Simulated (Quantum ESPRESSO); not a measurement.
# The valence band of MnSb as photoemission sees it, part 15 of 19

What would valence photoemission of MnSb look like, and what sets its shape?

Quantum ESPRESSO 7.5; DFT, PBE, plane waves, ultrasoft GBRV pseudopotentials, scalar-relativistic (the session's first sound run).

So far. Step 11 (Antiparallel moments: bands): Of the bands kept, 6 cross the Fermi level on this path, both spins counted. Step 15 (With LDA: bands): Of the bands kept, 5 cross the Fermi level on this path, both spins counted.

The database entry behind the starting cell differs from later determinations by our own check (a about 0.5 % long), so it need not match the best structure at ambient conditions.

### 17. Other settings: levels for the DOS

This step: DFT, PBE, plane waves, ultrasoft GBRV pseudopotentials, scalar-relativistic (Quantum ESPRESSO 7.5).

The levels for the density of states are solved on the fixed potential, without another SCF cycle.

Contents of nscf.in:

```
&control
  calculation = 'nscf'
  prefix = 'pes'
  outdir = './tmp'
  pseudo_dir = './pp'
  verbosity = 'high'
/
&system
  ibrav = 0
  nat = 4
  ntyp = 2
  ecutwfc = 60.0
  ecutrho = 300.0
  occupations = 'smearing'
  nbnd = 44
  smearing = 'fd'
  degauss = 0.00367
  nspin = 2
  starting_magnetization(2) = 0.267
/
&electrons
  conv_thr = 2.4e-08
  mixing_beta = 0.3
  electron_maxstep = 120
  diago_full_acc = .true.
/
ATOMIC_SPECIES
Sb 121.7600 sb_pbe_v1.4.uspp.F.UPF
Mn 54.9380 mn_pbe_v1.5.uspp.F.UPF
CELL_PARAMETERS angstrom
 4.150000000 0.000000000 0.000000000
 -2.075000000 3.594005426 0.000000000
 0.000000000 0.000000000 5.780000000
ATOMIC_POSITIONS crystal
Sb 0.666666667 0.333333333 0.750000000
Sb 0.333333333 0.666666667 0.250000000
Mn 0.000000000 0.000000000 0.500000000
Mn 0.000000000 0.000000000 0.000000000
K_POINTS automatic
18 18 10 0 0 0
```

The run is started by

```bash
OMP_NUM_THREADS=1 mpirun -n 4 pw.x -nk 4 -in nscf.in > nscf.out
```

The log of the run:

```text
[banner, memory and clock lines left out]
Program PWSCF v.7.5 starts

          URL

     Atomic positions and unit cell read from directory:
     ./tmp/pes.save/

     Message from routine setup:
     using ibrav=0 with symmetry is DISCOURAGED, use correct ibrav instead

     G-vector sticks info

     bravais-lattice index     =            0
     lattice parameter (alat)  =       7.8424  a.u.
     unit-cell volume          =     581.7699 (a.u.)^3
     number of atoms/cell      =            4
     number of atomic types    =            2
     number of electrons       =        60.00
     number of Kohn-Sham states=           44
     kinetic-energy cutoff     =      60.0000  Ry
     charge density cutoff     =     300.0000  Ry
     Exchange-correlation=  SLA  PW   PBX  PBC
                           (   1   4   3   4   0   0   0)

     celldm(1)=   7.842363  celldm(2)=   0.000000  celldm(3)=   0.000000
     celldm(4)=   0.000000  celldm(5)=   0.000000  celldm(6)=   0.000000

     crystal axes: (cart. coord. in units of alat)
               a(1) = (   1.000000   0.000000   0.000000 )
               a(2) = (  -0.500000   0.866025   0.000000 )
               a(3) = (   0.000000   0.000000   1.392771 )

     reciprocal axes: (cart. coord. in units 2 pi/alat)
               b(1) = (  1.000000  0.577350 -0.000000 )
               b(2) = (  0.000000  1.154701  0.000000 )
               b(3) = (  0.000000 -0.000000  0.717993 )

     PseudoPot. # 1 for Sb read from file:
     ./pp/sb_pbe_v1.4.uspp.F.UPF
     Pseudo is Ultrasoft + core correction, Zval = 15.0
     Generated by new atomic code, or converted to UPF format
     Using radial grid of  891 points,  6 beta functions with:
                l(1) =   0
                l(2) =   0
                l(3) =   1
                l(4) =   1
                l(5) =   2
                l(6) =   2
     Q(r) pseudized with  8 coefficients,  rinner =    1.350   1.350   1.350
                                                       1.350   1.350

     PseudoPot. # 2 for Mn read from file:
     ./pp/mn_pbe_v1.5.uspp.F.UPF
     Pseudo is Ultrasoft + core correction, Zval = 15.0
     Generated by new atomic code, or converted to UPF format
     Using radial grid of  859 points,  6 beta functions with:
                l(1) =   0
                l(2) =   0
                l(3) =   1
                l(4) =   1
                l(5) =   2
                l(6) =   2
     Q(r) pseudized with  8 coefficients,  rinner =    0.950   0.950   0.950
                                                       0.950   0.950

     atomic species   valence    mass     pseudopotential
     Sb               15.00   121.76000     Sb( 1.00)
     Mn               15.00    54.93800     Mn( 1.00)

     Starting magnetic structure
     atomic species   magnetization
     Sb              0.000
     Mn              0.267

     24 Sym. Ops., with inversion, found (12 have fractional translation)

                                    s                        frac. trans.

      isym =  1     identity

 cryst.   s( 1) = (     1          0          0      )
                  (     0          1          0      )
                  (     0          0          1      )

 cart.    s( 1) = (  1.0000000  0.0000000  0.0000000 )
                  (  0.0000000  1.0000000  0.0000000 )
                  (  0.0000000  0.0000000  1.0000000 )

      isym =  2     180 deg rotation - cart. axis [0,0,1]

 cryst.   s( 2) = (    -1          0          0      )    f =(  0.0000000 )
                  (     0         -1          0      )       (  0.0000000 )
                  (     0          0          1      )       (  0.5000000 )

 cart.    s( 2) = ( -1.0000000 -0.0000000  0.0000000 )    f =(  0.0000000 )
                  (  0.0000000 -1.0000000  0.0000000 )       (  0.0000000 )
                  (  0.0000000  0.0000000  1.0000000 )       (  0.6963855 )

      isym =  3     180 deg rotation - cart. axis [0,1,0]

 cryst.   s( 3) = (    -1          0          0      )    f =( -0.0000000 )
                  (     1          1          0      )       (  0.0000000 )
                  (     0          0         -1      )       (  0.5000000 )

 cart.    s( 3) = ( -1.0000000  0.0000000  0.0000000 )    f =( -0.0000000 )
                  (  0.0000000  1.0000000  0.0000000 )       (  0.0000000 )
                  (  0.0000000  0.0000000 -1.0000000 )       (  0.6963855 )

      isym =  4     180 deg rotation - cart. axis [1,0,0]

 cryst.   s( 4) = (     1          0          0      )
                  (    -1         -1          0      )
                  (     0          0         -1      )

 cart.    s( 4) = (  1.0000000 -0.0000000  0.0000000 )
                  (  0.0000000 -1.0000000  0.0000000 )
                  (  0.0000000  0.0000000 -1.0000000 )

      isym =  5      60 deg rotation - cryst. axis [0,0,1]

 cryst.   s( 5) = (     1          1          0      )    f =( -0.0000000 )
                  (    -1          0          0      )       (  0.0000000 )
                  (     0          0          1      )       (  0.5000000 )

 cart.    s( 5) = (  0.5000000 -0.8660254  0.0000000 )    f =( -0.0000000 )
                  (  0.8660254  0.5000000  0.0000000 )       (  0.0000000 )
                  (  0.0000000  0.0000000  1.0000000 )       (  0.6963855 )

      isym =  6      60 deg rotation - cryst. axis [0,0,-1]

 cryst.   s( 6) = (     0         -1          0      )    f =( -0.0000000 )
                  (     1          1          0      )       (  0.0000000 )
                  (     0          0          1      )       (  0.5000000 )

 cart.    s( 6) = (  0.5000000  0.8660254  0.0000000 )    f =( -0.0000000 )
                  ( -0.8660254  0.5000000  0.0000000 )       (  0.0000000 )
                  (  0.0000000  0.0000000  1.0000000 )       (  0.6963855 )

      isym =  7     120 deg rotation - cryst. axis [0,0,1]

 cryst.   s( 7) = (     0          1          0      )
                  (    -1         -1          0      )
                  (     0          0          1      )

 cart.    s( 7) = ( -0.5000000 -0.8660254  0.0000000 )
                  (  0.8660254 -0.5000000  0.0000000 )
                  (  0.0000000  0.0000000  1.0000000 )

      isym =  8     120 deg rotation - cryst. axis [0,0,-1]

 cryst.   s( 8) = (    -1         -1          0      )
                  (     1          0          0      )
                  (     0          0          1      )

 cart.    s( 8) = ( -0.5000000  0.8660254  0.0000000 )
                  ( -0.8660254 -0.5000000  0.0000000 )
                  (  0.0000000  0.0000000  1.0000000 )

      isym =  9     180 deg rotation - cryst. axis [1,-1,0]

[...]
Computing kpt #:     3  of   111 on this pool

     Computing kpt #:     4  of   111 on this pool

     Computing kpt #:     5  of   111 on this pool

     Computing kpt #:     6  of   111 on this pool

     Computing kpt #:     7  of   111 on this pool

     Computing kpt #:     8  of   111 on this pool

     Computing kpt #:     9  of   111 on this pool

     Computing kpt #:    10  of   111 on this pool

     Computing kpt #:    11  of   111 on this pool

     Computing kpt #:    12  of   111 on this pool

     Computing kpt #:    13  of   111 on this pool

     Computing kpt #:    14  of   111 on this pool

     Computing kpt #:    15  of   111 on this pool

     Computing kpt #:    16  of   111 on this pool

[...]
Computing kpt #:   104  of   111 on this pool

     Computing kpt #:   105  of   111 on this pool

     Computing kpt #:   106  of   111 on this pool

     Computing kpt #:   107  of   111 on this pool

     Computing kpt #:   108  of   111 on this pool

     Computing kpt #:   109  of   111 on this pool

     Computing kpt #:   110  of   111 on this pool

     Computing kpt #:   111  of   111 on this pool

     ethr =  4.00E-11,  avg # of iterations = 33.3

     End of band structure calculation

 ------ SPIN UP ------------

          k = 0.0000 0.0000 0.0000 (  4575 PWs)   bands (ev):

   -69.1152 -69.1084 -37.9333 -37.9333 -37.9258 -37.9258 -37.7505 -37.6712
   -16.7075 -16.7075 -16.6877 -16.6858 -16.6852 -16.6852 -16.6736 -16.6736
   -16.6724 -16.6724   0.5916   3.5722   6.5127   8.2114   8.2114   8.7874
     9.1456   9.1456   9.4506   9.4506  10.1636  10.1636  11.4891  12.6002
    12.6002  14.3523  14.3523  14.7477  15.1206  16.3669  17.7710  17.7710
    19.3744  19.3744  20.3180  21.0914

     occupation numbers
     1.0000   1.0000   1.0000   1.0000   1.0000   1.0000   1.0000   1.0000
     1.0000   1.0000   1.0000   1.0000   1.0000   1.0000   1.0000   1.0000
     1.0000   1.0000   1.0000   1.0000   1.0000   1.0000   1.0000   1.0000
     1.0000   1.0000   1.0000   1.0000   1.0000   1.0000   1.0000   0.0001
     0.0001   0.0000   0.0000   0.0000   0.0000   0.0000   0.0000   0.0000
     0.0000   0.0000   0.0000   0.0000

          k = 0.0000 0.0000 0.0718 (  4575 PWs)   bands (ev):

   -69.1151 -69.1086 -37.9331 -37.9331 -37.9260 -37.9260 -37.7485 -37.6731
   -16.7071 -16.7071 -16.6876 -16.6860 -16.6860 -16.6859 -16.6732 -16.6732
   -16.6723 -16.6723   0.6338   3.3978   6.7344   8.2369   8.2369   8.8130
     9.1619   9.1619   9.4195   9.4195  10.1090  10.1090  11.4419  12.6850
    12.6850  14.3383  14.3383  14.4068  15.2009  16.5706  17.7193  17.7193
    19.1293  19.1293  20.1671  21.2548

     occupation numbers
     1.0000   1.0000   1.0000   1.0000   1.0000   1.0000   1.0000   1.0000
[...]
0.0000   0.0000   0.0000   0.0000

          k = 0.0000 0.0000 0.1436 (  4617 PWs)   bands (ev):

[...]
18.6426  18.6426  19.8362  20.5413

     occupation numbers
[...]
0.0000   0.0000   0.0000   0.0000

          k = 0.0000 0.0000 0.2154 (  4587 PWs)   bands (ev):

[...]
18.1623  18.1623  19.4872  19.6972

     occupation numbers
[...]
0.0000   0.0000   0.0000   0.0000

          k = 0.0000 0.0000 0.2872 (  4545 PWs)   bands (ev):

[...]
17.7847  17.7847  19.1875  19.2065

     occupation numbers
[...]
0.0000   0.0000   0.0000   0.0000

          k = 0.0000 0.0000-0.3590 (  4538 PWs)   bands (ev):

[...]
17.5492  17.5492  19.0654  19.0654

     occupation numbers
[...]
0.0000   0.0000   0.0000   0.0000

          k = 0.0000 0.0642 0.0000 (  4605 PWs)   bands (ev):

[...]
19.0230  19.2020  19.9371  21.2864

     occupation numbers
[...]
0.0000   0.0000   0.0000   0.0000

          k = 0.0000 0.0642 0.0718 (  4591 PWs)   bands (ev):

[...]
18.7681  19.0510  20.0718  21.1524

     occupation numbers
[...]
0.0000   0.0000   0.0000   0.0000

          k = 0.0000 0.0642 0.1436 (  4589 PWs)   bands (ev):

[...]
occupation numbers
[...]
k = 0.0000 0.0642 0.2154 (  4580 PWs)   bands (ev):

[...]
occupation numbers
[...]
k = 0.0000 0.0642 0.2872 (  4562 PWs)   bands (ev):

[...]
occupation numbers
[...]
k = 0.0000 0.0642-0.3590 (  4552 PWs)   bands (ev):

[...]
occupation numbers
[...]
k = 0.0000 0.1283 0.0000 (  4605 PWs)   bands (ev):

[...]
occupation numbers
[...]
k = 0.0000 0.1283 0.0718 (  4596 PWs)   bands (ev):

[...]
occupation numbers
[...]
k = 0.0000 0.1283 0.1436 (  4578 PWs)   bands (ev):

[...]
occupation numbers
[...]
k = 0.0000 0.1283 0.2154 (  4568 PWs)   bands (ev):

[...]
occupation numbers
[...]
k = 0.0000 0.1283 0.2872 (  4558 PWs)   bands (ev):

[...]
k = 0.0000 0.1283-0.3590 (  4566 PWs)   bands (ev):

[...]
k = 0.0000 0.1925 0.0000 (  4593 PWs)   bands (ev):

[...]
k = 0.0000 0.1925-0.3590 (  4556 PWs)   bands (ev):

[...]
k = 0.0000 0.2566-0.3590 (  4560 PWs)   bands (ev):

[...]
k = 0.0000 0.3208-0.3590 (  4560 PWs)   bands (ev):

[...]
[... cut ...]
  1.0000   1.0000   1.0000
[...]
k = 0.1111 0.2566-0.3590 (  4558 PWs)   bands (ev):

[...]
k = 0.1111 0.3208-0.3590 (  4562 PWs)   bands (ev):

[...]
k = 0.1111 0.3849 0.0718 (  4565 PWs)   bands (ev):

[...]
occupation numbers
[...]
k = 0.1111 0.3849 0.1436 (  4562 PWs)   bands (ev):

[...]
occupation numbers
[...]
k = 0.1111 0.3849 0.2154 (  4563 PWs)   bands (ev):

[...]
occupation numbers
[...]
k = 0.1111 0.3849 0.2872 (  4570 PWs)   bands (ev):

[...]
occupation numbers
[...]
k = 0.1111 0.3849-0.3590 (  4560 PWs)   bands (ev):

[...]
20.1546  20.1546  21.7975  21.7975

     occupation numbers
[...]
0.0000   0.0000   0.0000   0.0000

          k = 0.1111 0.4491 0.0000 (  4556 PWs)   bands (ev):

[...]
20.4780  22.5889  22.9763  23.3924

     occupation numbers
[...]
0.0000   0.0000   0.0000   0.0000

          k = 0.1111 0.4491 0.0718 (  4567 PWs)   bands (ev):

[...]
20.5168  22.0802  22.9563  23.3466

     occupation numbers
[...]
0.0000   0.0000   0.0000   0.0000

          k = 0.1111 0.4491 0.1436 (  4569 PWs)   bands (ev):

[...]
20.6241  21.5898  22.5517  22.9729

     occupation numbers
[...]
1.0000   1.0000   1.0000   1.0000   1.0000   1.0000   1.0000   1.0000
     1.0000   1.0000   1.0000   1.0000   1.0000   1.0000   1.0000   1.0000
     1.0000   1.0000   0.9991   0.0000   0.0000   0.0000   0.0000   0.0000
     0.0000   0.0000   0.0000   0.0000   0.0000   0.0000   0.0000   0.0000
     0.0000   0.0000   0.0000   0.0000

          k = 0.1111 0.4491 0.2154 (  4561 PWs)   bands (ev):

   -65.1877 -65.1831 -34.0558 -34.0548 -34.0501 -34.0493 -33.9861 -33.9301
   -16.7291 -16.7268 -16.7226 -16.7129 -16.7102 -16.7086 -16.6964 -16.6958
   -16.6919 -16.6909   2.3125   3.0405   7.2561   7.9783   9.3634  10.0387
    10.3024  10.8243  11.9896  12.7081  12.9237  13.0733  13.2081  13.389
```

The job ended after 4.2 min (4 MPI ranks of Arm Neoverse V2, shared host; 17 min of CPU time).

The run finished; it serves as a test, and its numbers are not taken as the result.

(Part 15 of 19 ends here.)

[Logs are printed without paths, hosts, clocks, repeated set-up lines and the standing remarks that a program may print on its own settings, such as how far it seeks lower states.]

[Hosts, paths, dates, database ids (printed as entryN), source tags and the programs' standing remarks are cut or masked in the printed files.]

[Maps of the electrostatic potential energy from the unnamed code leave out the sawtooth potential of an applied field or a dipole correction, so their vacuum need not be flat; work functions include it.]

[Peak lists hold at most the 14 tallest peaks of each spectrum; further lines can be left out.]
